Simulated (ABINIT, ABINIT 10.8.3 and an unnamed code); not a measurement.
# Excitons of Li2HN (Imm2) on ever denser meshes

Aim: follow the lowest exciton of Li2HN (Imm2) as the mesh is refined.

Main program and level: ABINIT 10.8.3 and the unnamed code; LDA and many-body steps on it, plane waves.

## (1) Starting point

Symmetry: Imm2, No. 44, orthorhombic system. The conventional cell has a = 3.546 Å, b = 5.415 Å, c = 3.455 Å, α = 90.00°, β = 90.00°, γ = 90.00°. Li has 1 H at 1.82 Å and 3 N at 2.11 to 2.14 Å nearest. Nearest to H lie 1 N at 1.03 Å and 2 Li at 1.82 Å. Nearest to N lie 1 H at 1.03 Å and 6 Li at 2.11 to 2.14 Å. Farther neighbours and most contacts between anions are not listed.

The cell and positions are those that the Materials Project relaxed with its own functionals (PBE, PBE+U or r2SCAN), kept fixed.

## (2) Empty states on the mesh, 4×4×4 mesh, 39 bands

This step: ABINIT 10.8.3; DFT, LDA, plane waves, norm-conserving pseudopotentials.

The sums over transitions need many empty states on a uniform mesh; this step solves for them.

run.abi

```
acell 3*1.0 Angstrom
rprim 
  -1.773195000000 2.707375000000 1.727571000000
  1.773195000000 -2.707375000000 1.727571000000
  1.773195000000 2.707375000000 -1.727571000000
ntypat 3
znucl 3 1 7
natom 4
typat 1 1 2 3
xred 
  0.805913000000 0.522038000000 0.283875000000
  0.238163000000 0.522038000000 0.716125000000
  0.237489000000 0.237489000000 0.000000000000
  0.938435000000 0.938435000000 0.000000000000
pp_dirpath "pseudos"
pseudos "Li.upf, H.upf, N.upf"
ecut 36
ngkpt 4 4 4
nshiftk 1
shiftk 0 0 0
kptopt 1
chksymbreak 0
iscf -2
irdden 1
istwfk *1
nband 39
nbdbuf 4
tolwfr 1e-09
nstep 60
prtvol 0
indata_prefix "in"
outdata_prefix "out"
tmpdata_prefix "tmp"
```

The run is started by

```
$ OMP_NUM_THREADS=1 mpirun -n 4 abinit run.abi > log
```

Numbers of over 12 decimals in the logs are rounded to 6 here.

Log:

```text
.Version 10.8.3 of ABINIT. v10.8.2 released Aug 2026.

 Symmetries : space group Im m 2 (# 44); Bravais oI (body-center ortho.)
[... echo of the input left out ...]
== DATASET  1 ==================================================================
-   mpi_nproc: 4, omp_nthreads: 1 (-1 if OMP is not activated)

--- !DatasetInfo
iteration_state: {dtset: 1, }
dimensions: {natom: 4, nkpt: 18, mband: 39, nsppol: 1, nspinor: 1, nspden: 1, mpw: 2332, }
cutoff_energies: {ecut:  36.0, pawecutdg:  -1.0, }
[...]
0.79034    0.87634    0.93090    0.97692    1.18133    1.27968    1.36412    1.37555
   1.44115    1.47102    1.48917    1.52128    1.54764    1.55210    1.64665    1.67805
   1.71557    1.80631    1.81145    1.86488    1.86724    1.92575    1.95819
 prteigrs : prtvol=0 or 1, do not print more k-points.

== END DATASET(S) ==============================================================
================================================================================

 -outvars: echo values of variables after computation  --------
            nband          39
             nkpt          18
          spgroup          44
 [... the other variables as echoed above ...]

 Calculation completed.
```

Run time: 9.9 s. Hardware: 4 MPI ranks of Arm Neoverse V1, shared host; peak memory 0.27 GiB; 39 s of CPU time.

Numbers from this step:

* gap: 2.660 eV
* k of the valence top: 0, 0, 0
* k of the conduction bottom: 0.5, 0.5, 0.5
* least direct gap: 2.851 eV
* k points computed: 18
* lowest point of the top converged band, above the valence top: 44.44 eV

On this mesh the gap is 2.660 eV.

The density comes from a self-consistent run that is not shown.

## (3) Screening, 4×4×4 mesh, 35 bands, screening to 119.7 eV

The RPA dielectric matrix is built and inverted for each q.

This step: RPA screening on LDA, plane waves, norm-conserving pseudopotentials.

Changes to run.abi since step 2:

```diff
@@ -22,10 +22,11 @@
 chksymbreak 0
-iscf -2
-irdden 1
 istwfk *1
-nband 39
-nbdbuf 4
-tolwfr 1e-09
-nstep 60
-prtvol 0
+occopt 1
+irdwfk 1
+optdriver 3
+nband 35
+ecuteps 4.4
+inclvkb 2
+awtr 1
+symchi 1
 indata_prefix "in"
```

Log:

```text
.Version 10.8.3 of ABINIT. v10.8.2 released Aug 2026.

 Symmetries : space group Im m 2 (# 44); Bravais oI (body-center ortho.)
[... echo of the input left out ...]
== DATASET  1 ==================================================================
-   mpi_nproc: 4, omp_nthreads: 1 (-1 if OMP is not activated)

--- !DatasetInfo
iteration_state: {dtset: 1, }
dimensions: {natom: 4, nkpt: 18, mband: 35, nsppol: 1, nspinor: 1, nspden: 1, mpw: 2332, }
cutoff_energies: {ecut:  36.0, pawecutdg:  -1.0, }
[...]
--------------------------------------------------------------------------------
[... chi0 elements left out ...]
 For q-point:  0.000010 0.000020 0.000030
  dielectric constant =   3.5019
  dielectric constant without local fields =   3.9140

  Average fulfillment of the sum rule on Im[epsilon] for q-point    1 :     49.16  [%]
[... wings left out ...]
  q-point number  2        q = ( 0.250000, 0.000000, 0.000000) [r.l.u.]
--------------------------------------------------------------------------------
[... chi0 elements left out ...]
  Average fulfillment of the sum rule on Im[epsilon] for q-point    2 :     68.31  [%]

 [... 16 further q-points ...]
```

It took 55 s on 4 MPI ranks; peak memory 1.7 GiB; 3.7 min of CPU time.

Numbers from this step:

```
ε∞ with local fields, on this mesh, along the program's q direction : 3.502
the same without local fields                                       : 3.914
plasma frequency                                                    : 22.33 eV
plane waves in the screening matrix                                 : 105
```

Local fields lower ε∞ by 11 %. On a Γ-centred mesh this coarse the value itself is usually too large, while a short band sum pulls it down.

## (4) Self-energy, 4×4×4 mesh, 35 bands, screening to 119.7 eV

The self-energy is evaluated for the states that the input lists, and the levels follow from it, in one-shot runs by the linearised quasiparticle equation.

This step: G0W0 on LDA, plane waves, norm-conserving pseudopotentials.

Changes to run.abi since step 3:

```diff
@@ -25,8 +25,17 @@
 irdwfk 1
-optdriver 3
+optdriver 4
 nband 35
+gwcalctyp 0
+ecutsigx 36
+symsigma 1
+nkptgw 2
+kptgw 
+  0.0000000000 0.0000000000 0.0000000000
+  0.5000000000 0.5000000000 0.5000000000
+bdgw 
+  5 8
+  5 8
 ecuteps 4.4
-inclvkb 2
-awtr 1
-symchi 1
+irdscr 1
+ppmodel 1
 indata_prefix "in"
```

Log:

```text
.Version 10.8.3 of ABINIT. v10.8.2 released Aug 2026.

 Symmetries : space group Im m 2 (# 44); Bravais oI (body-center ortho.)
[... echo of the input left out ...]
== DATASET  1 ==================================================================
-   mpi_nproc: 4, omp_nthreads: 1 (-1 if OMP is not activated)

--- !DatasetInfo
iteration_state: {dtset: 1, }
dimensions: {natom: 4, nkpt: 18, mband: 35, nsppol: 1, nspinor: 1, nspden: 1, mpw: 2332, }
cutoff_energies: {ecut:  36.0, pawecutdg:  -1.0, }
[...]
Band     E0 <VxcDFT>   SigX SigC(E0)      Z dSigC/dE  Sig(E)    E-E0       E
[...]
7   3.814  -9.280  -4.611  -3.257   0.829  -0.207  -8.110   1.170   4.984
        8   9.549 -10.723  -4.975  -3.854   0.815  -0.228  -9.180   1.543  11.092

== END DATASET(S) ==============================================================
================================================================================

 -outvars: echo values of variables after computation  --------
           etotal      0.0000000000E+00
            nband          35
             nkpt          18
          spgroup          44
 [... the other variables as echoed above ...]

 Calculation completed.
```

The job ended after 8.3 s (4 MPI ranks; peak memory 1.3 GiB; 33 s of CPU time).

This step gave:

| Item | Value |
| --- | --- |
| G0W0 gap on the points computed | 4.372 eV |
| starting gap on the mesh | 2.660 eV |
| k of the valence top | 0, 0, 0 |
| k of the conduction bottom | 0.5, 0.5, 0.5 |
| least direct G0W0 gap on the computed points | 4.54 eV |

The gap on the mesh goes from 2.66 eV to 4.37 eV, a correction of +1.71 eV.

The gap opens by 1.712 eV; the next steps shift the empty bands rigidly by 1.712 eV.

## (5) Excitons

Light makes an electron and a hole together. The Bethe-Salpeter equation adds their screened attraction and their exchange, in a window of bands around the gap.

This step: Bethe-Salpeter equation on LDA with a scissors shift, plane waves, norm-conserving pseudopotentials.

Changes to run.abi since step 4:

```diff
@@ -25,17 +25,17 @@
 irdwfk 1
-optdriver 4
-nband 35
-gwcalctyp 0
-ecutsigx 36
-symsigma 1
-nkptgw 2
-kptgw 
-  0.0000000000 0.0000000000 0.0000000000
-  0.5000000000 0.5000000000 0.5000000000
-bdgw 
-  5 8
-  5 8
-ecuteps 4.4
+optdriver 99
+bs_calctype 1
+mbpt_sciss 1.712 eV
+bs_loband 4
+nband 9
+bs_exchange_term 1
+bs_coulomb_term 11
+bs_coupling 0
+bs_algorithm 1
+bs_freq_mesh 0 11 0.1 eV
+zcut 0.15 eV
+ecuteps 4
+ecutwfn 18
+inclvkb 2
 irdscr 1
-ppmodel 1
 indata_prefix "in"
```

Log:

```text
.Version 10.8.3 of ABINIT. v10.8.2 released Aug 2026.

 Symmetries : space group Im m 2 (# 44); Bravais oI (body-center ortho.)
[... echo of the input left out ...]
== DATASET  1 ==================================================================
-   mpi_nproc: 4, omp_nthreads: 1 (-1 if OMP is not activated)

--- !DatasetInfo
iteration_state: {dtset: 1, }
dimensions: {natom: 4, nkpt: 18, mband: 9, nsppol: 1, nspinor: 1, nspden: 1, mpw: 828, }
cutoff_energies: {ecut:  18.0, pawecutdg:  -1.0, }
electrons: {nelect:   1.20000000E+01, charge:   0.00000000E+00, occopt:   1.00000000E+00, tsmear:   1.00000000E-02, }

 Exciton: Calculation of dielectric properties by solving the Bethe-Salpeter equation
 in frequency domain and reciprocal space on a transitions basis set.
 Based on a program developed by L. Reining, V. Olevano, F. Sottile,
 S. Albrecht, and G. Onida. Incorporated in ABINIT by M. Giantomassi.

.Using double precision arithmetic ; gwpc =  8

[... cell and pseudopotentials left out ...]
--------------------------------------------------------------------------------

 ==== K-mesh for the wavefunctions ====
 Number of points in the irreducible wedge :    18
[... list of points left out ...]
 Together with  4 symmetry operations and time-reversal symmetry
 yields    64 points in the full Brillouin Zone.

 ==== Q-mesh for the screening function ====
 Number of points in the irreducible wedge :    18
[... list of points left out ...]
 Together with  4 symmetry operations and time-reversal symmetry
 yields    64 points in the full Brillouin Zone.

 vcoul_init : cutoff-mode = AUXILIARY_FUNCTION
 q-points for optical limit:   1
     1)      0.000010    0.000020    0.000030
 setmesh: FFT mesh size selected  =    15x   15x   15
          total number of points  =         3375

 ==== Fundamental parameters for the solution of the Bethe-Salpeter equation: ====
 Algorithm: Direct diagonalization.
 Dimension of the v, W matrices,  npweps  = 89
 Cutoff for the wavefunctions,    npwwfn  = 817
 Number of k-points in the IBZ,   nkibz   = 18
 Highest empty band included,     nband   = 9
 === Spin UP ===
 Number of resonant transitions          576
 Lowest occupied state                   4
 Highest occupied state                  6
 Lowest unoccupied state                 7
 Highest unoccupied state                9
 Minimum frequency [eV]           Emin    =   0.00
 Maximum frequency [eV]           Emax    =  11.00
 Frequency step [eV]              dE      =   0.10
 Lorentzian broadening [eV]       eta     =   0.15
 RPA L0 with KS energies and KS wavefunctions
 Scissors operator energy [eV] =          1.71
 Local fields effects (v term) included
 Excitonic effects (W term) included
 Full W_GG' included
 W is read from an external SCR file
 Resonant-only calculation (Hermitian case)

 Calculating epsilon_Macro(q-->0,w), along the following directions:
 q = (  0.876015  0.000000  0.000000) [r.l.u.]
 q = (  0.000000  0.744314  0.000000) [r.l.u.]
 q = (  0.000000  0.000000  0.892268) [r.l.u.]
 q = ( -0.533305  0.533305  0.533305) [r.l.u.]
 q = (  0.814268 -0.814268  0.814268) [r.l.u.]
 q = (  0.519583  0.519583 -0.519583) [r.l.u.]
 Number of electrons calculated from density =   11.9893; Expected =   12.0000
 average of density, n =  0.053555
 r_s =    1.6458
 omega_plasma =   22.3231 [eV]

. Writing resonant excitonic Hamiltonian on file out_BSR; file size=   0.00 [Gb].
 Direct diagonalization of the resonant excitonic Hamiltonian, Matrix size= 576
. Using LAPACK sequential version.
 Excitonic eigenvalues in eV up to n=   32
   3.65342   3.67909   4.74107   4.95810   4.97312   5.02547   5.05862   5.06635
   5.11182   5.14724   5.16256   5.16976   5.18005   5.28874   5.34557   5.46191
   5.46899   5.47860   5.50894   5.52888   5.62790   5.62932   5.63770   5.67440
   5.80282   5.81943   5.83749   5.83775   5.84377   5.85369   5.85719   5.86766

 First excitonic eigenvalue=    3.65 [eV]
 Last  excitonic eigenvalue=   16.62 [eV]

 GW  direct gap       4.56  0.00 [eV]
 EXC direct gap       3.65  0.00 [eV]
 EXC binding energy   0.91  0.00 [eV]

 Excitonic eigenvalues up to the GW energy gap [eV]
  1 (  3.65  0.00)
  2 (  3.68  0.00)

 Macroscopic dielectric function:
 omega [eV] <KS_RPA_nlf>  <GW_RPA_nlf>  <BSE>
   0.0000   3.4431   0.0000   2.9154   0.0000   3.2821   0.0000
   0.1000   3.4439   0.0023   2.9157   0.0009   3.2827   0.0018
   0.2000   3.4462   0.0046   2.9166   0.0019   3.2845   0.0036
   0.3000   3.4500   0.0069   2.9182   0.0028   3.2875   0.0054
   0.4000   3.4554   0.0093   2.9204   0.0038   3.2917   0.0073
   0.5000   3.4624   0.0118   2.9233   0.0048   3.2971   0.0091
   0.6000   3.4710   0.0143   2.9268   0.0058   3.3038   0.0111
   0.7000   3.4813   0.0169   2.9309   0.0067   3.3118   0.0130
   0.8000   3.4934   0.0196   2.9358   0.0078   3.3212   0.0151
   0.9000   3.5074   0.0225   2.9413   0.0088   3.3319   0.0172

 Writing KS-RPA macroscopic dielectric function without local fields to file: out_RPA_NLF_MDF
 Writing GW-RPA macroscopic dielectric function without local fields to file: out_GW_NLF_MDF
 Writing EXC Macroscopic dielectric function to file: out_EXC_MDF

== END DATASET(S) ==============================================================
================================================================================

 -outvars: echo values of variables after computation  --------
           etotal      0.0000000000E+00
            nband           9
             nkpt          18
          spgroup          44
 [... the other variables as echoed above ...]

 Calculation completed.
```

Elapsed: 5.3 s, on 4 MPI ranks; peak memory 0.28 GiB.

Numbers from this step:

* direct gap of the transition levels: 4.563 eV
* transitions in the window: 576
* first strong exciton (over a fiftieth of the strongest listed): 3.653 eV
* lowest state: 3.653 eV
* binding of the lowest state below the direct gap: 0.9099 eV
* Coulomb term of one mesh cell: 0.9086 eV

The binding is 1.0 times the screened Coulomb term of one mesh cell (0.91 eV), so it is not shown settled.

The lowest state lies at 3.653 eV, 0.910 eV under the direct gap.

Lines within 3 meV are set at the lowest of them, and the highest group, which the list may cut short, is left out. Lines of the exciton spectrum (strongest = 100):

```tsv
position (eV)	oscillator strength, relative
3.653	43
3.679	67
4.741	61
4.958	100
4.973	44
5.026	0.5
5.059	22
5.066	12
5.112	22
5.147	24
5.163	0.3
5.170	0.1
5.180	7.1
5.289	3.5
5.346	11
```

The ε₂ has structure finer than the step of the table below, so its rows give means over 0.5 eV, whole bins alone (the curve runs from 0 to 10.9 eV). Peaks (eV: height): BSE 3.70: 2.59, 5.00: 5.30, 6.50: 6.18, 7.00: 3.76, 8.10: 4.84, 9.00: 4.59, 10.60: 2.72; no electron-hole interaction 4.60: 1.40, 6.00: 4.00, 7.50: 5.57, 8.90: 5.37, 9.60: 4.47, 10.40: 5.21; Kohn-Sham, no shift 2.90: 1.36, 4.30: 3.97, 5.70: 5.60, 7.20: 5.48, 7.90: 4.50, 8.70: 5.19, 9.70: 3.09.

Mean over the three Cartesian directions of q; broadening 0.15 eV; transition window only. Limits: finite bands, cutoff and mesh; coarse k mesh; exciton not shown settled in the k mesh. Table of ε₂ by photon energy; means over each step:

```tsv
photon energy (eV)	BSE	no electron-hole interaction	Kohn-Sham, no shift
0.5	0.00957	0.00491	0.0123
1.0	0.0204	0.0102	0.0269
1.5	0.0343	0.0162	0.0482
2.0	0.0553	0.0236	0.0927
2.5	0.0953	0.0336	0.361
3.0	0.223	0.0488	0.847
3.5	1.40	0.0775	0.429
4.0	0.946	0.175	1.89
4.5	1.40	0.874	3.08
5.0	4.18	0.439	3.00
5.5	2.73	0.916	4.26
6.0	2.90	3.06	3.48
6.5	4.95	2.99	2.66
7.0	3.28	3.45	4.44
7.5	3.13	4.33	3.28
8.0	4.01	2.65	3.83
8.5	3.15	3.58	4.58
9.0	3.98	4.17	3.28
9.5	2.65	3.45	2.55
10.0	1.84	4.02	2.24
10.5	2.39	4.40	1.58
```

## (6) Triplet (no exchange term)

Changes to run.abi since step 5:

```diff
@@ -29,4 +29,4 @@
 bs_loband 4
-nband 9
-bs_exchange_term 1
+nband 8
+bs_exchange_term 0
 bs_coulomb_term 11
@@ -34,3 +34,3 @@
 bs_algorithm 1
-bs_freq_mesh 0 11 0.1 eV
+bs_freq_mesh 0 9 0.05 eV
 zcut 0.15 eV
```

Log:

```text
.Version 10.8.3 of ABINIT. v10.8.2 released Aug 2026.

 Symmetries : space group Im m 2 (# 44); Bravais oI (body-center ortho.)
[... echo of the input left out ...]
== DATASET  1 ==================================================================
-   mpi_nproc: 4, omp_nthreads: 1 (-1 if OMP is not activated)

--- !DatasetInfo
iteration_state: {dtset: 1, }
dimensions: {natom: 4, nkpt: 18, mband: 8, nsppol: 1, nspinor: 1, nspden: 1, mpw: 828, }
cutoff_energies: {ecut:  18.0, pawecutdg:  -1.0, }
electrons: {nelect:   1.20000000E+01, charge:   0.00000000E+00, occopt:   1.00000000E+00, tsmear:   1.00000000E-02, }

 Exciton: Calculation of dielectric properties by solving the Bethe-Salpeter equation
 in frequency domain and reciprocal space on a transitions basis set.
 Based on a program developed by L. Reining, V. Olevano, F. Sottile,
 S. Albrecht, and G. Onida. Incorporated in ABINIT by M. Giantomassi.

.Using double precision arithmetic ; gwpc =  8

[... cell and pseudopotentials left out ...]
--------------------------------------------------------------------------------

 ==== K-mesh for the wavefunctions ====
 Number of points in the irreducible wedge :    18
[... list of points left out ...]
 Together with  4 symmetry operations and time-reversal symmetry
 yields    64 points in the full Brillouin Zone.

 ==== Q-mesh for the screening function ====
 Number of points in the irreducible wedge :    18
[... list of points left out ...]
 Together with  4 symmetry operations and time-reversal symmetry
 yields    64 points in the full Brillouin Zone.

 vcoul_init : cutoff-mode = AUXILIARY_FUNCTION
 q-points for optical limit:   1
     1)      0.000010    0.000020    0.000030
 setmesh: FFT mesh size selected  =    15x   15x   15
[...]
q = (  0.519583  0.519583 -0.519583) [r.l.u.]
 Number of electrons calculated from density =   11.9893; Expected =   12.0000
 average of density, n =  0.053555
 r_s =    1.6458
 omega_plasma =   22.3231 [eV]

. Writing resonant excitonic Hamiltonian on file out_BSR; file size=   0.00 [Gb].
 Direct diagonalization of the resonant excitonic Hamiltonian, Matrix size= 384
. Using LAPACK sequential version.
 Excitonic eigenvalues in eV up to n=   32
   3.60164   3.62862   4.67158   4.84103   4.91901   5.02010   5.03952   5.05067
   5.09037   5.13208   5.15047   5.16569   5.17423   5.27492   5.32594   5.43177
   5.46143   5.46408   5.47819   5.50610   5.57442   5.62790   5.63292   5.66878
   5.77222   5.79190   5.80188   5.83213   5.84148   5.84867   5.85460   5.86070

 First excitonic eigenvalue=    3.60 [eV]
 Last  excitonic eigenvalue=   14.47 [eV]

 GW  direct gap       4.56  0.00 [eV]
 EXC direct gap       3.60  0.00 [eV]
 EXC binding energy   0.96  0.00 [eV]

 Excitonic eigenvalues up to the GW energy gap [eV]
  1 (  3.60  0.00)
  2 (  3.63  0.00)

 Macroscopic dielectric function:
 omega [eV] <KS_RPA_nlf>  <GW_RPA_nlf>  <BSE>
   0.0000   3.1063   0.0000   2.6297   0.0000   3.0574   0.0000
   0.0500   3.1065   0.0011   2.6297   0.0004   3.0576   0.0010
   0.1000   3.1070   0.0022   2.6300   0.0009   3.0580   0.0019
[...]
0.4000   3.1180   0.0089   2.6343   0.0035   3.0677   0.0078
   0.4500   3.1211   0.0100   2.6356   0.0040   3.0704   0.0088

 Writing KS-RPA macroscopic dielectric function without local fields to file: out_RPA_NLF_MDF
 Writing GW-RPA macroscopic dielectric function without local fields to file: out_GW_NLF_MDF
 Writing EXC Macroscopic dielectric function to file: out_EXC_MDF

== END DATASET(S) ==============================================================
================================================================================

 -outvars: echo values of variables after computation  --------
           etotal      0.0000000000E+00
            nband           8
             nkpt          18
          spgroup          44
 [... the other variables as echoed above ...]

 Calculation completed.
```

Elapsed: 3.7 s, on 4 MPI ranks; peak memory 0.25 GiB; 15 s of CPU time.

The lowest triplet lies at 3.602 eV; without spin-orbit coupling triplets are dark, so no spectrum is read.

(Continued in part 2 of 3.)

[Paths, hosts, dates, memory and timing lines, banners, echoed tables and standing remarks are left out of the program output.]

[Logs are printed without paths, hosts, clocks, repeated set-up lines and the standing remarks that a program may print on its own settings, such as how far it seeks lower states.]

[Runs of the session that timed out or met a known fault of the program may be left out.]

[Hosts, paths, dates, database ids (printed as entryN), source tags and the programs' standing remarks are cut or masked in the printed files.]

[G0W0 gaps are taken among the corrected bands and points alone; a level outside them can change the order at an edge.]

[Where the unnamed code stands beside ABINIT at settings called matched, ABINIT's density can come from a denser mesh and the files from another edition; pairs whose starting gaps differed by over 0.03 eV were left out, so agreement reads better than it is.]
